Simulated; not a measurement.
# Cost against accuracy in the optics of ScAl3

Settings are changed, step by step, from a base run on ScAl3.

Program: an electronic-structure code. Level of theory: DFT, PBE, plane-wave PAW, default files, scalar-relativistic, independent-particle optical response without local fields. Results are calculated unless marked as measured.

## 1. Set-up

The structure is cubic, space group Pm-3m (No. 221). The conventional cell has a = 4.088 Å, b = 4.088 Å, c = 4.088 Å, α = 90.00°, β = 90.00°, γ = 90.00°. Nearest to Sc lie 12 Al at 2.89 Å. Nearest to Al lie 8 Al at 2.89 Å and 4 Sc at 2.89 Å. Farther neighbours are not listed.

## 2. Spectrum

The spectrum is a sum over vertical transitions between filled and empty bands at the fixed density, so many empty bands are needed.

input.yaml reads:

```yaml
crystal:
  lattice:
    - [4.08780657, 0.0, 0.0]
    - [0.0, 4.08780657, 0.0]
    - [0.0, 0.0, 4.08780657]
  atoms:
    - { symbol: Sc, position: [0.0, 0.0, 0.0] }
    - { symbol: Al, position: [0.5, 0.5, 0.0] }
    - { symbol: Al, position: [0.0, 0.5, 0.5] }
    - { symbol: Al, position: [0.5, 0.0, 0.5] }
kpoints:
  mp_grid: { grid: [7, 7, 7] }
scf:
  occupations: { method: fermi_dirac, width: 0.1 }
hamiltonian:
  xc: pbe
  pseudopotentials: { kind: paw }
output:
  optics:
    e_range: [0, 30]
    de: 0.05
    sigma: 0.1
    drude_damping: 0.2
    nscf_kmesh: { grid: [10, 10, 10] }
    bands: auto
```

On the command line:

```bash
$ dft run input.yaml --threads 2 --pin off --max-ram 5120MiB --backend cpu --events-out ev --progress --plain --runs-dir out
```

Numbers of over 12 decimals in the logs are rounded to 6 here.

Log:

```text
[...]
Crystal: 4 atoms, lattice volume = 68.308 Å³
Basis set: ecut = 420 eV, 1357 PW (Γ)
Bands: 14, of which v1, the nominal top of the filled ones, is band 10 counted from 1 (9 counted from 0)
[...]
Space group: Pm-3m (ITA 221), of the structure as read, at distance tolerance 4.1e-5 Å
k-points: 20 of 343
[...]
SCF 1 converged in 8 iterations: F = -3750.154634 eV  dr2 = 5.43e-13
[...]
SCF converged after 8 iterations
Free energy (F): -3750.154634 eV
[...]
Fermi energy:    9.195223 eV
[...]
(head of the table of spectra)
# intraband_term = drude
# n_periodic_directions = 3
# eps1_interband_at_0(xx yy zz xy xz yz) = 73.190584 73.190584 73.190584 0.000000 0.000000 0.000000
# eps1_interband_at_0_completed(xx yy zz) = 73.199258 73.199258 73.199258
# k_sum = mesh_cells
# eps2_relative_error = 0.0026
# drude_weight_relative_error = 0.0013
# eps1_interband_at_0_relative_error = 0.0125
# f_sum_interband_n_eff(xx yy zz) = 14.443520 14.443520 14.443520
# f_sum_interband_n_eff_momentum_only(xx yy zz) = 12.715293 12.715293 12.715293
# fermi_ev = 9.250595
# fermi_mp_grid = 10 10 10
# fermi_mp_shift = 0 0 0
# occupation_method = fermi_dirac
# smearing_width_ev = 1e-1
# drude_damping_ev = 2e-1
# drude_plasma_energy_squared_ev2(xx yy zz xy xz yz) = 32.747372 32.747372 32.747372 0.000000 0.000000 0.000000
# drude_plasma_energy_ev(xx yy zz) = 5.722532 5.722532 5.722532
# f_sum_intraband_n_eff(xx yy zz) = 1.622306 1.622306 1.622306
# f_sum_n_eff(xx yy zz) = 16.065826 16.065826 16.065826 of n_electrons = 20.000000
```

Wall time 37 s (2 threads of Arm Neoverse V1, shared host); peak memory 1.2 GiB; 72 s of CPU time.

Read-outs, printed or worked out from the files:

```
main peak of the optical conductivity above 1 eV, first axis : 2.007 eV
centre of weight of the strongest loss peak in the window    : 14.95 eV
Drude plasma energy, first axis                              : 5.723 eV
bands summed                                                 : 58
spectra valid up to                                          : 32.56 eV
program's estimate of the k-sum error in Im epsilon          : 0.26 %
electrons in the f-sum                                       : 16.07
```

The Im ε, any direction has structure finer than the step of the table below, so its rows give means over 1 eV, whole bins alone (the curve runs from 0.3 to 30 eV). Peaks (eV: height): 1.9: 41.9.

Im ε, any direction against photon energy; means over each step:

photon energy (eV), Im ε, any direction and a bar:
```
        1         27 #######################
        2         35 ##############################
        3         18 ################
        4         14 ############
        5         10 #########
        6          5 ####
        7          2 ##
        8          1 #
        9          1 
       10          0 
       11          0 
       12          0 
       13          0 
       14          0 
       15          0 
       16          0 
       17          0 
       18          0 
       19          0 
       20          0 
       21          0 
       22          0 
       23          0 
       24          0 
       25          0 
       26          0 
       27          0 
       28          0 
       29          1
```

## 3. Functional revpbe

The geometry of step 2 again, with the functional changed.

This step: DFT, revPBE, plane-wave PAW, default files, scalar-relativistic, independent-particle optical response without local fields.

input.yaml: that of step 2 with these lines changed.

```diff
@@ -15,3 +15,3 @@
 hamiltonian:
-  xc: pbe
+  xc: revpbe
   pseudopotentials: { kind: paw }
```

Total energies of two functionals don't compare.

Log:

```text
[...]
Crystal: 4 atoms, lattice volume = 68.308 Å³
Basis set: ecut = 420 eV, 1357 PW (Γ)
Bands: 14, of which v1, the nominal top of the filled ones, is band 10 counted from 1 (9 counted from 0)
[...]
k-points: 20 of 343
[...]
SCF 1 converged in 8 iterations: F = -3759.554225 eV  dr2 = 7.99e-13
[...]
SCF converged after 8 iterations
Free energy (F): -3759.554225 eV
[...]
Fermi energy:    9.277655 eV
[...]
(head of the table of spectra)
# intraband_term = drude
# n_periodic_directions = 3
[...]
# eps1_interband_at_0_completed(xx yy zz) = 69.414686 69.414686 69.414686
# k_sum = mesh_cells
# eps2_relative_error = 0.0025
# drude_weight_relative_error = 0.0015
# eps1_interband_at_0_relative_error = 0.0126
# f_sum_interband_n_eff(xx yy zz) = 14.453745 14.453745 14.453745
# f_sum_interband_n_eff_momentum_only(xx yy zz) = 12.711476 12.711476 12.711476
# fermi_ev = 9.333155
# fermi_mp_grid = 10 10 10
# fermi_mp_shift = 0 0 0
# occupation_method = fermi_dirac
# smearing_width_ev = 1e-1
# drude_damping_ev = 2e-1
[...]
# drude_plasma_energy_ev(xx yy zz) = 5.723885 5.723885 5.723885
# f_sum_intraband_n_eff(xx yy zz) = 1.623073 1.623073 1.623073
# f_sum_n_eff(xx yy zz) = 16.076818 16.076818 16.076818 of n_electrons = 20.000000
```

The job ended after 36 s (2 threads; peak memory 1.2 GiB).

Read-outs, printed or worked out from the files:

```
main peak of the optical conductivity above 1 eV, first axis : 2.016 eV
centre of weight of the strongest loss peak in the window    : 14.97 eV
Drude plasma energy, first axis                              : 5.724 eV
spectra valid up to                                          : 32.62 eV
program's estimate of the k-sum error in Im epsilon          : 0.25 %
electrons in the f-sum                                       : 16.08
```

The Im ε has structure finer than the step of the table below, so its rows give means over 1 eV, whole bins alone (the curve runs from 0.3 to 30 eV). Peaks (eV: height): base run 1.9: 41.9; functional revpbe 2.0: 41.9.

The runs together. Table of Im ε by photon energy; means over each step:

| photon energy (eV) | base run | functional revpbe |
| --- | --- | --- |
| 1 | 26.6 | 26.4 |
| 2 | 35.4 | 35.1 |
| 3 | 18.3 | 18.3 |
| 4 | 14.1 | 13.9 |
| 5 | 10.3 | 10.5 |
| 6 | 4.59 | 4.68 |
| 7 | 2.17 | 2.22 |
| 8 | 0.972 | 0.996 |
| 9 | 0.527 | 0.535 |
| 10 | 0.351 | 0.357 |
| 11 | 0.226 | 0.231 |
| 12 | 0.146 | 0.150 |
| 13 | 0.108 | 0.110 |
| 14 | 0.0756 | 0.0772 |
| 15 | 0.0664 | 0.0673 |
| 16 | 0.0663 | 0.0666 |
| 17 | 0.0668 | 0.0672 |
| 18 | 0.0482 | 0.0491 |
| 19 | 0.0421 | 0.0424 |
| 20 | 0.0377 | 0.0378 |
| 21 | 0.0367 | 0.0365 |
| 22 | 0.0380 | 0.0376 |
| 23 | 0.0350 | 0.0352 |
| 24 | 0.0287 | 0.0289 |
| 25 | 0.0305 | 0.0295 |
| 26 | 0.0280 | 0.0283 |
| 27 | 0.0355 | 0.0333 |
| 28 | 0.277 | 0.256 |
| 29 | 0.594 | 0.577 |

The conductivity's main peak above 1 eV goes from 2.01 to 2.02 eV, the Drude plasma energy along the first axis stays at 5.72 eV and the centre of weight of the strongest loss peak stays at 15.0 eV, at about the same cost.

## 4. Settings drawn wide

A run with unusual but legal settings.

This step: DFT, PBE, plane-wave PAW, default files, scalar-relativistic, independent-particle optical response without local fields.

input.yaml: that of step 3 with these lines changed.

```diff
@@ -14,4 +14,5 @@
   occupations: { method: fermi_dirac, width: 0.1 }
+  eigensolver: { kind: davidson }
 hamiltonian:
-  xc: revpbe
+  xc: pbe
   pseudopotentials: { kind: paw }
@@ -25 +26,4 @@
     bands: auto
+basis:
+  precision: f64
+  xc_grid: 2
```

Log:

```text
[...]
Crystal: 4 atoms, lattice volume = 68.308 Å³
Basis set: ecut = 420 eV, 1357 PW (Γ), exchange–correlation on 60×60×60 points (8 copies of the dense FFT grid, shifted against one another)
Bands: 14, of which v1, the nominal top of the filled ones, is band 10 counted from 1 (9 counted from 0)
[...]
k-points: 20 of 343
[...]
SCF 1 converged in 10 iterations: F = -3750.154652 eV  dr2 = 4.86e-13
[...]
SCF converged after 10 iterations
Free energy (F): -3750.154652 eV
[...]
Fermi energy:    9.195167 eV
[...]
(head of the table of spectra)
# intraband_term = drude
# n_periodic_directions = 3
[...]
# eps1_interband_at_0_completed(xx yy zz) = 73.201540 73.201540 73.201540
# k_sum = mesh_cells
# eps2_relative_error = 0.0026
# drude_weight_relative_error = 0.0013
# eps1_interband_at_0_relative_error = 0.0125
# f_sum_interband_n_eff(xx yy zz) = 14.443499 14.443499 14.443499
# f_sum_interband_n_eff_momentum_only(xx yy zz) = 12.715292 12.715292 12.715292
# fermi_ev = 9.250538
# fermi_mp_grid = 10 10 10
# fermi_mp_shift = 0 0 0
# occupation_method = fermi_dirac
# smearing_width_ev = 1e-1
# drude_damping_ev = 2e-1
[...]
# drude_plasma_energy_ev(xx yy zz) = 5.722538 5.722538 5.722538
# f_sum_intraband_n_eff(xx yy zz) = 1.622310 1.622310 1.622310
# f_sum_n_eff(xx yy zz) = 16.065809 16.065809 16.065809 of n_electrons = 20.000000
```

The job ended after 37 s (2 threads; peak memory 1.2 GiB; 72 s of CPU time).

This step gave:

| Property | Result |
| --- | --- |
| main peak of the optical conductivity above 1 eV, first axis | 2.007 eV |
| centre of weight of the strongest loss peak in the window | 14.95 eV |
| Drude plasma energy, first axis | 5.723 eV |
| spectra valid up to | 32.56 eV |
| program's estimate of the k-sum error in Im epsilon | 0.26 % |
| electrons in the f-sum | 16.07 |

The Im ε has structure finer than the step of the table below, so its rows give means over 1 eV, whole bins alone (the curve runs from 0.3 to 30 eV). Peaks (eV: height): base run 1.9: 41.9; settings drawn wide 1.9: 41.9.

The runs together. Table of Im ε by photon energy; means over each step:

| photon energy (eV) | base run | settings drawn wide |
| --- | --- | --- |
| 1 | 26.6 | 26.6 |
| 2 | 35.4 | 35.4 |
| 3 | 18.3 | 18.3 |
| 4 | 14.1 | 14.1 |
| 5 | 10.3 | 10.3 |
| 6 | 4.59 | 4.59 |
| 7 | 2.17 | 2.17 |
| 8 | 0.972 | 0.972 |
| 9 | 0.527 | 0.527 |
| 10 | 0.351 | 0.351 |
| 11 | 0.226 | 0.226 |
| 12 | 0.146 | 0.146 |
| 13 | 0.108 | 0.108 |
| 14 | 0.0756 | 0.0756 |
| 15 | 0.0664 | 0.0664 |
| 16 | 0.0663 | 0.0663 |
| 17 | 0.0668 | 0.0668 |
| 18 | 0.0482 | 0.0482 |
| 19 | 0.0421 | 0.0421 |
| 20 | 0.0377 | 0.0377 |
| 21 | 0.0367 | 0.0367 |
| 22 | 0.0380 | 0.0380 |
| 23 | 0.0350 | 0.0350 |
| 24 | 0.0287 | 0.0287 |
| 25 | 0.0305 | 0.0305 |
| 26 | 0.0280 | 0.0280 |
| 27 | 0.0355 | 0.0355 |
| 28 | 0.277 | 0.277 |
| 29 | 0.594 | 0.594 |

The conductivity's main peak above 1 eV stays at 2.01 eV, the Drude plasma energy along the first axis stays at 5.72 eV and the centre of weight of the strongest loss peak stays at 15.0 eV, at about the same cost.

## 5. Settings drawn wide

A setting or two is moved away from the usual value to see whether the spectrum cares.

input.yaml: that of step 4 with these lines changed.

```diff
@@ -14,3 +14,2 @@
   occupations: { method: fermi_dirac, width: 0.1 }
-  eigensolver: { kind: davidson }
 hamiltonian:
@@ -27,3 +26,2 @@
 basis:
-  precision: f64
-  xc_grid: 2
+  ecutrho_ratio: 9
```

Log:

```text
[...]
Crystal: 4 atoms, lattice volume = 68.308 Å³
Basis set: ecut = 420 eV, 1357 PW (Γ)
Bands: 14, of which v1, the nominal top of the filled ones, is band 10 counted from 1 (9 counted from 0)
[...]
k-points: 20 of 343
[...]
SCF 1 converged in 8 iterations: F = -3750.154656 eV  dr2 = 5.36e-13
[...]
SCF converged after 8 iterations
Free energy (F): -3750.154656 eV
[...]
Fermi energy:    9.195168 eV
[...]
(head of the table of spectra)
# intraband_term = drude
# n_periodic_directions = 3
[...]
# eps1_interband_at_0_completed(xx yy zz) = 73.201514 73.201514 73.201514
# k_sum = mesh_cells
# eps2_relative_error = 0.0026
# drude_weight_relative_error = 0.0013
# eps1_interband_at_0_relative_error = 0.0125
# f_sum_interband_n_eff(xx yy zz) = 14.443499 14.443499 14.443499
# f_sum_interband_n_eff_momentum_only(xx yy zz) = 12.715292 12.715292 12.715292
# fermi_ev = 9.250539
# fermi_mp_grid = 10 10 10
# fermi_mp_shift = 0 0 0
# occupation_method = fermi_dirac
# smearing_width_ev = 1e-1
# drude_damping_ev = 2e-1
[...]
# drude_plasma_energy_ev(xx yy zz) = 5.722537 5.722537 5.722537
# f_sum_intraband_n_eff(xx yy zz) = 1.622309 1.622309 1.622309
# f_sum_n_eff(xx yy zz) = 16.065809 16.065809 16.065809 of n_electrons = 20.000000
```

Elapsed: 37 s, on 2 threads; peak memory 1.2 GiB.

The Im ε has structure finer than the step of the table below, so its rows give means over 1 eV, whole bins alone (the curve runs from 0.3 to 30 eV). Peaks (eV: height): base run 1.9: 41.9; settings drawn wide 1.9: 41.9.

The runs together. The Im ε by photon energy; means over each step:

(Unchanged from step 4.)

The conductivity's main peak above 1 eV stays at 2.01 eV, the Drude plasma energy along the first axis stays at 5.72 eV and the centre of weight of the strongest loss peak stays at 15.0 eV, at about the same cost.

## 6. The ladder

Times are for 2 threads of Arm Neoverse V1, shared host. Results by setting:

```
no.                  run  main peak of the optical conductivity above 1 eV, first axis (eV)  centre of weight of the strongest loss peak in the window (eV)  Drude plasma energy, first axis (eV)  time  memory (GiB)
  1             spectrum                                                              2.007                                                           14.95                                 5.723  37 s           1.2
  2    functional revpbe                                                              2.016                                                           14.97                                 5.724  36 s           1.2
  3  settings drawn wide                                                              2.007                                                           14.95                                 5.723  37 s           1.2
  4  settings drawn wide                                                              2.007                                                           14.95                                 5.723  37 s           1.2
```

## 7. Results

| Item | Value |
| --- | --- |
| main peak of the optical conductivity above 1 eV, first axis | 2.01 eV |
| Drude plasma energy, first axis | 5.72 eV |
| centre of weight of the strongest loss peak in the window, first axis | 15.0 eV |

In words: The Drude plasma energy along the first axis changes by under 1 % in “functional revpbe”, “settings drawn wide” and “settings drawn wide”. Along x the bare Drude plasma energy is 5.7 eV; Re ε first rises through zero at 1.02 eV, far lower, because interband transitions screen the carriers. Im ε is 22 there, so the loss peak at that energy is weak. In the base run ε includes the program's bounded estimate of what the bands above those summed add. The carriers' damping of 0.2 eV is typed, not computed; at 0.8 eV the carriers give 46 % of Im ε along the first axis; the rest comes from the sum over bands, which at low energy also holds close bands and the noise of the mesh. The Fermi-Dirac width of 0.1 eV acts as an electron temperature of 1200 K in the carriers' term.

[Logs are printed without paths, hosts, clocks, repeated set-up lines and the standing remarks that a program may print on its own settings, such as how far it seeks lower states.]

[Hosts, paths, dates, database ids (printed as entryN), source tags and the programs' standing remarks are cut or masked in the printed files.]
